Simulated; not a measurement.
# The hydrogen interstitial H_i (bond centre, by O) in In2O3 (R-3c) at charge 0, part 2 of 2

Wanted: the geometry of H_i (bond centre, by O) at charge 0 in In2O3 (R-3c), and the states that it brings. We take a cell of 80 host atoms with 1 H put in.

Plane-wave PAW DFT, r2SCAN; relaxation and single points of a defect supercell.

So far: Starting point; Geometry, r2SCAN.

**3. Levels and charges at this geometry**

Level of this step: plane-wave PAW DFT, r2SCAN; single point of a neutral defect supercell on the structure relaxed with r2SCAN; PAW set soft_1.

Defect states can disperse in a cell of this size, so the energy is taken again at a 2×2×2 shifted mesh, on the relaxed structure. This run also reports how far each state near the gap is spread, and the spin density at the nuclei.

The sampling is now a 2×2×2 shifted mesh.

The input, q0_M1.point/input.yaml:

```yaml
crystal:
  checkpoint: "../q0_M1.relax.run"
  host: checkpoint
basis:
  ecutwfc: 500
  xc_grid: 2
hamiltonian:
  xc: r2scan
  pseudopotentials: { kind: paw, paw: { folder: soft_1 } }
kpoints:
  mp_grid: { grid: [2, 2, 2], shift: [0.5, 0.5, 0.5] }
magnetization:
  spin_polarized: true
  initial_magnetization: 1
  spin_locking: { lock_magnetization: hard }
scf:
  occupations: { method: fermi_dirac, width: 0.01 }
  max_iter: 80
output:
  forces: true
  eigenvalues: true
  charged_corrections:
    epsilon: [5.22, 5.22, 4.98]
    static_epsilon: [12.14, 12.14, 15.15]
    defect_position: [0.600903, 0.276779, 0.702655]
  eigenstates: { localisation: true }
  populations: true
  efg: {}
  band_densities: [{ bands: [v1, v1] }, { bands: [c1, c1] }]
  write_density: true
  write_potential: true
  volumetric_format: npy
  elf: true
checkpoint:
  read: "../q0_M1.relax.run"
  write: "../q0_M1.point.run"
  compress: false
  write_wavefunctions: false
  write_every: 100000
```

Run with:

```
> dft run input.yaml --threads 4 --pin off --max-ram 15073MiB --backend cpu --events-out ev --progress --plain --runs-dir out
```

Numbers of over 12 decimals in the logs are rounded to 6 here.

Output:

```text
[...]
crystal.checkpoint: the structure is that of <dir>, a `relax` run, at its step 15: its result, under r2scan at a charge of 0 e; 81 atoms read, 0 with a starting moment; crystal.structure_sha256 for this input is
In: output.efg is read without spin–orbit coupling, which moves field gradients at and beside such atoms by some per cent and up to a factor of two; PAW files take it under magnetization.noncollinear and magnetization.spin_orbit
[...]
Crystal: 81 atoms, lattice volume = 1020.616 Å³
Basis set: ecut = 500 eV, 25859 PW (Γ), exchange–correlation on 180×180×180 points (8 copies of the dense FFT grid, shifted against one another)
Bands: 434, of which v1, the nominal top of the filled ones, is band 353 counted from 1 (352 counted from 0)
Symmetry: 1 space group operations
[...]
k-points: 4 of 8 (time reversal used)
[...]
Stability of the state it starts from, as read at its close in the collinear treatment: not read, because the mixer in use, unlike msr1, does not test its closes by its own steps (another_mixer); its run was given moments
Starting moments: Σ|m| = 1 μB on 81 of 81 sites; this step starts from the density that it was given
[...]
SCF iter   8: F=-206908.512010 eV  HF=-206908.512010 eV  |F-HF|=2.54e-8  |Δ(HF+E_count)|=   1.08e-7  Δρ=8.82e-7 (↑8.82e-7 ↓7.78e-7)  dr2=1.90e-8  dr2_τ=2.28e-10  dr2_m=5.25e-10  M=1.000 μB ∫|m|=1.054 μB  ethr=1.42e-11  ⟨swp⟩=8.2  Hψ=18966  notcnv=0
SCF 1 converged in 8 iterations: F = -206908.512010 eV  dr2 = 1.90e-8
[...]
this state was not tested for a lower state beside it, because the mixer in use, unlike msr1, does not test its closes by its own steps (another_mixer; see scf.mixing.algorithm and scf.lower_state_search)
SCF converged after 8 iterations
Magnetization: 1.0000 μB (353.0000 up, 352.0000 down)
Absolute magnetization: 1.0289 μB (∫|ρ↑−ρ↓|, with the PAW one-centre terms)
[...]
Per-site moments (μB) at R_I (Å): [(0.00342756, 0.874872), (0.00381849, 0.876686), (0.00359728, 0.874061), [... 78 left out ...]
Free energy (F): -206908.512010 eV
[...]
Internal energy: -206908.512010 eV  (E = F + TS)
E sigma→0 (E₀):  -206908.512010 eV
Fermi energy:    11.220677 (↑ 11.994765, ↓ 9.618636) eV
[...]
--- Forces (eV/Å), atoms counted from 1 ---
  atom   1  In     0.00224224     0.00491540    -0.00372347
  atom   2  In    -0.00028830    -0.00331465     0.00477197
  [... 3 atoms left out ...]
  atom   6  O     -0.00440428     0.00575271     0.00208751
  [... 4 atoms left out ...]
  atom  11  In     0.00177030     0.00050678     0.00497280
  [... 6 atoms left out ...]
  atom  18  O      0.01846990     0.01594236    -0.00704139
  [... 31 atoms left out ...]
  atom  50  O      0.01065090    -0.01041768     0.00226430
  [... 2 atoms left out ...]
  atom  53  In    -0.01011546    -0.00475729     0.00522367
  [... 1 atom left out ...]
  atom  55  O     -0.00096971    -0.00247669    -0.01838153
  atom  56  O     -0.00554590     0.01800778     0.00441566
  atom  57  O      0.02678287     0.00261320     0.00146181
  [... 16 atoms left out ...]
  atom  74  In    -0.00115539    -0.00980217    -0.00520269
  [... 6 atoms left out ...]
  atom  81  H      0.00284905    -0.00111741     0.00547727
  max |Σ_I F_I| component: 8.11e-4 eV/Å
--- PAW observables at the nuclei: V_zz in 10²¹ V/m², potentials from the cell's mean, atoms counted from 1 ---
  [... 10 lines on atoms farther from the defect left out ...]
  atom   6  O  V_zz =    -3.566901   η = 0.4592   by run symmetry: allowed
            electrostatic potential = -627.412849 V   contact ρ = 2156.800095 e/Å³   contact ρ_s (e/Å³): all electrons +0.444769, valence +0.436784
  [... 8 lines on atoms farther from the defect left out ...]
  atom  11  In V_zz =    +9.606745   η = 0.2662   by run symmetry: allowed
[...]
atom  18  O  V_zz =    -4.813467   η = 0.4699   by run symmetry: allowed
[...]
atom  50  O  V_zz =    -4.504213   η = 0.4052   by run symmetry: allowed
[...]
atom  53  In V_zz =    -4.319229   η = 0.9397   by run symmetry: allowed
[...]
atom  55  O  V_zz =   +10.010144   η = 0.4416   by run symmetry: allowed
[...]
atom  56  O  V_zz =    -4.586613   η = 0.4474   by run symmetry: allowed
[...]
atom  57  O  V_zz =    -4.406507   η = 0.7409   by run symmetry: allowed
[...]
atom  74  In V_zz =    +6.323857   η = 0.8304   by run symmetry: allowed
[...]
atom  81  H  V_zz =    +3.516047   η = 0.0975   by run symmetry: allowed
[...]
--- Band table (eV; the first three rows and the last of 8) ---
[...]
[... further k-points left out ...]
--- Löwdin populations: 81 sites ---
  site symbol       q [e]    m [muB]
     0     In     11.7521     0.0167
     1     In     11.7527     0.0180
  [... 3 atoms left out ...]
     5      O      6.7815     0.0096
  [... 4 atoms left out ...]
    10     In     11.7515     0.0214
  [... 6 atoms left out ...]
    17      O      6.7844     0.0096
  [... 31 atoms left out ...]
    49      O      6.7879     0.0092
  [... 2 atoms left out ...]
    52     In     11.7562     0.0164
  [... 1 atom left out ...]
    54      O      6.6941     0.0075
    55      O      6.7902     0.0092
    56      O      6.7889     0.0093
  [... 16 atoms left out ...]
    73     In     11.7482     0.0182
  [... 6 atoms left out ...]
    80      H      0.6337     0.0025
  spilling = 0.003694 (of n_electrons = 705.000000)
--- Band densities, each state counted as filled ---
  window                                       electrons  max residual (eV)  cut levels
  bands: [v1, v1]                    1.000000 + 1.000000             3.2e-4           0
  bands: [c1, c1]                    1.000000 + 1.000000             1.6e-4           0
```

Elapsed: 8 min, on 4 threads of Arm Neoverse V2, shared host; peak memory 11 GiB; 31 min of CPU time.

Under r2SCAN at a 2×2×2 shifted mesh the largest force component on this structure is 0.03 eV/Å.

From eigenstates.tsv, first k-point; energies on the run's zero. The participation number counts the atoms that a state is spread over, of 81; bands count from 0.

```csv
spin,band,energy (eV),occupation,participation,largest share on,share
down,346,8.427,1.00,43.5,O45,0.05
down,347,8.442,1.00,43.5,O56,0.04
down,348,8.454,1.00,39.8,O20,0.05
down,349,8.470,1.00,37.1,O30,0.07
down,350,8.482,1.00,42.5,O35,0.04
down,351,8.492,1.00,35.5,O10,0.06
down,352,10.731,0.00,80.4,In11,0.02
down,353,12.558,0.00,79.9,In12,0.02
down,354,13.804,0.00,50.5,In11,0.06
down,355,13.858,0.00,66.2,In24,0.03
down,356,13.864,0.00,62.9,In74,0.04
up,347,8.425,1.00,42.9,O56,0.05
up,348,8.436,1.00,39.5,O20,0.05
up,349,8.452,1.00,36.9,O30,0.07
up,350,8.464,1.00,42.4,O35,0.04
up,351,8.474,1.00,35.6,O10,0.06
up,352,10.695,1.00,80.4,In11,0.02
up,353,12.524,0.00,79.9,In12,0.02
up,354,13.766,0.00,50.0,In11,0.06
up,355,13.822,0.00,66.1,In24,0.03
up,356,13.829,0.00,62.8,In74,0.04
up,357,14.031,0.00,67.4,In11,0.04
```

Löwdin populations of the atoms near the centre, and their excess over far atoms of the same element, which can also hold differences between inequivalent host sites (the log counts sites from 0):

```csv
atom,distance from the centre (Å),electrons,excess
O55,0.94,6.694,-0.091
In53,1.27,11.756,0.003
H81,1.38,0.634,-
O18,2.40,6.784,-0.001
O50,2.55,6.788,0.002
O57,2.59,6.789,0.003
O56,2.62,6.790,0.005
In11,2.65,11.751,-0.002
```

The atoms' spheres hold 0.51 of the 1 μB, none over 0.01 μB.

Isotropic hyperfine couplings from the contact spin densities (Fermi contact term with core polarisation, no dipolar part), the largest:

```csv
atom,isotope,distance from the centre (Å),contact spin density (e/Å³),A (MHz)
In11,115In,2.65,3.19,465.3
In12,115In,3.24,3.15,459.8
In44,115In,3.45,2.69,392.2
In74,115In,2.88,2.67,389.2
In24,115In,5.68,2.65,386.6
In2,115In,3.77,2.63,384.0
In54,115In,3.77,2.63,383.3
In43,115In,5.44,2.60,379.2
In73,115In,5.07,2.59,378.0
In33,115In,4.55,2.58,376.6
```

Spin density in the bc plane at fractional x = 0.601, through the centre, with atoms of In and O and H within 0.45 Å of it.

Ten even steps from '0' (-0.20 × 1e-2 e/Å³) to '9' (1.66 × 1e-2 e/Å³), each cell a mean:
```
111122114982111111111211158411111
111111111363111111111111113311111
111111111111111111111111111111111
111111111111111111111111111111111
111111111111111111111111111111111
111112211111111111111222111111111
111111221123211111111122111111111
111111111112211111111111111111111
111111111111111111111111111111111
101111111111111121011111111111112
100111111111111121000111111111112
111111125521111111101111364111111
111121113851111111111211158511111
111111111231111111111111112311111
111111111111111111111111111111111
111111111111111111111111111111111
111111111111111111111111111111111
111112211111111111111122111111111
111111111111111111111111111111111
111111111111111111111111111111111
111111112111111111111111111111111
101111111111111111011111111111111
100011111111111121001111111111112
111111113411111111111111353111111
```
Columns run along b (11.6 Å), rows up along c (11.6 Å). Atoms in or near the plane, at fractional coordinates: In at (0.07, 0.07), O at (0.27, 0.47), In at (0.07, 0.57), O at (0.28, 0.96), In at (0.57, 0.07), O at (0.78, 0.48), In at (0.58, 0.56), O at (0.77, 0.98), H at (0.33, 0.77).

Electrostatic potential energy in the bc plane at fractional x = 0.601, through the centre, with atoms of In and O and H within 0.45 Å of it. With pseudopotentials it is smooth inside the atoms' cores, unlike the true potential.

Values in eV, 13 rows by 16 columns, each cell a mean:
```
 11   1   2   8 -17 -10  14  14  12   2   4   9 -13  -6  14  14
 15  14  13  13  11   8  13  14  15  14  13  14  14  12  13  14
 14  11   7  10   7  -8  10  14  14  11   5   8  13  14  13  13
 13   9  -6  -8   4 -20   1  12  13  11  -5 -15   3   8  13  12
 -7   4   5  -4   4   6   5   5  -7   1   7  -3  -1  10  11   2
-24 -22   2   8   7  13  14   5 -21 -24  -4   8   6  13  13   1
 -2 -16  -5   1 -22   2  15  13   2 -16 -11   3 -23  -3  14  13
 14  11  10  13   4   3  13  14  14  11   9  12   6   1  13  14
 14  13  11  13  14  14  13  13  14  13  11  12  14  14  13  13
 14  10  -4  -4  10  13  14  13  14  10  -4  -4  10  13  14  13
  8  10   0 -17  -3   7  11   9   7  10   0 -17  -3   7  11   9
-21 -12   7   6   5  11  13  -1 -22 -13   7   7   6  12  12  -1
-16 -25  -7   6  -4  12  14   9 -14 -25  -7   2 -10  11  14   9
```
Columns run along b (11.6 Å; values clipped at the 3rd and 97th percentile), rows up along c (11.6 Å). Atoms in or near the plane, at fractional coordinates: In at (0.07, 0.07), O at (0.27, 0.47), In at (0.07, 0.57), O at (0.28, 0.96), In at (0.57, 0.07), O at (0.78, 0.48), In at (0.58, 0.56), O at (0.77, 0.98), H at (0.33, 0.77).

Valence density in the bc plane at fractional x = 0.601, through the centre, with atoms of In and O and H within 0.45 Å of it. It is the smooth field of the valence electrons, not physical close to the nuclei.

Ten steps, logarithmic in the rise over the least value, from '0' (0.0 e/Å³) to '9' (7.7 e/Å³), each cell a mean:
```
234543358986310012344333689742000
122221135787420001222211357753100
012211001344320000121100013332100
001110001222210000011100000111000
011121112354210001112221111110000
112333323467520001223444333321000
112345543578752111223466544553210
222234554357763222222346644454322
554222343224554345542223433333334
898632233211122368986323332111235
799853455431000147998634554210014
478864468863100024788745788631001
234543358986310012355533689852000
122221124676410001222211357753100
012211001233310000122100013332100
001111000011110000111110000111000
011122111111000001112221111110000
112234433333210001223454333331000
112335764455421111223467544553210
222224666445542222222356654555322
554222344333433356532223443334334
898632222211122368975223332111235
799963345421001258998534554200013
478874467763100125788535788520001
```
Columns run along b (11.6 Å), rows up along c (11.6 Å). Atoms in or near the plane, at fractional coordinates: In at (0.07, 0.07), O at (0.27, 0.47), In at (0.07, 0.57), O at (0.28, 0.96), In at (0.57, 0.07), O at (0.78, 0.48), In at (0.58, 0.56), O at (0.77, 0.98), H at (0.33, 0.77).

**4. What came out**

- charge: 0
- total moment: 1.00 μB, locked in the input
- energy gained in the first finished relaxation of this state as set up: 10.70 eV, from the start as set up
- largest displacement from the places given at the start: 1.38 Å
- neighbours of H81: O 0.98, O 1.98, In 2.29, In 2.38, O 2.45, In 2.56 Å
- states at the filling edge: highest filled above lowest empty

In words: At charge 0 the cell relaxes by 10.70 eV from its start (a figure that depends in part on that start) in its first finished relaxation; after the last one (r2SCAN) atoms stand up to 1.38 Å from the places given at the start. The energy fell by 10.699 eV from the randomly displaced start; against the sites as typed, H81 ends farthest off, by 1.38 Å, once the mean shift is taken out. H81 ends 1.38 Å from where it was put, so the defect's name tells the start alone. Under r2SCAN at a 2×2×2 shifted mesh, the highest filled level lies above the lowest empty one, over k-points or spin channels, under a smearing of 0.01 eV. Under r2SCAN the spin or a carrier reads as spread out; as far as it is, those hyperfine couplings shrink as the cell grows and aren't those of a centre alone. Limits: r2SCAN makes the gap too small and tends to spread out bound carriers; spin–orbit coupling, which can matter with heavy atoms, is left out.

[Logs are printed without paths, hosts, clocks, repeated set-up lines and the standing remarks that a program may print on its own settings, such as how far it seeks lower states.]

[Hosts, paths, dates, database ids (printed as entryN), source tags and the programs' standing remarks are cut or masked in the printed files.]

[A defect's name tells the site on which it was built; relaxed atoms can leave that site.]

[For some hosts the program warned that the k-mesh of the response run may be too coarse for force constants and the static dielectric constant; such warnings are not shown here.]
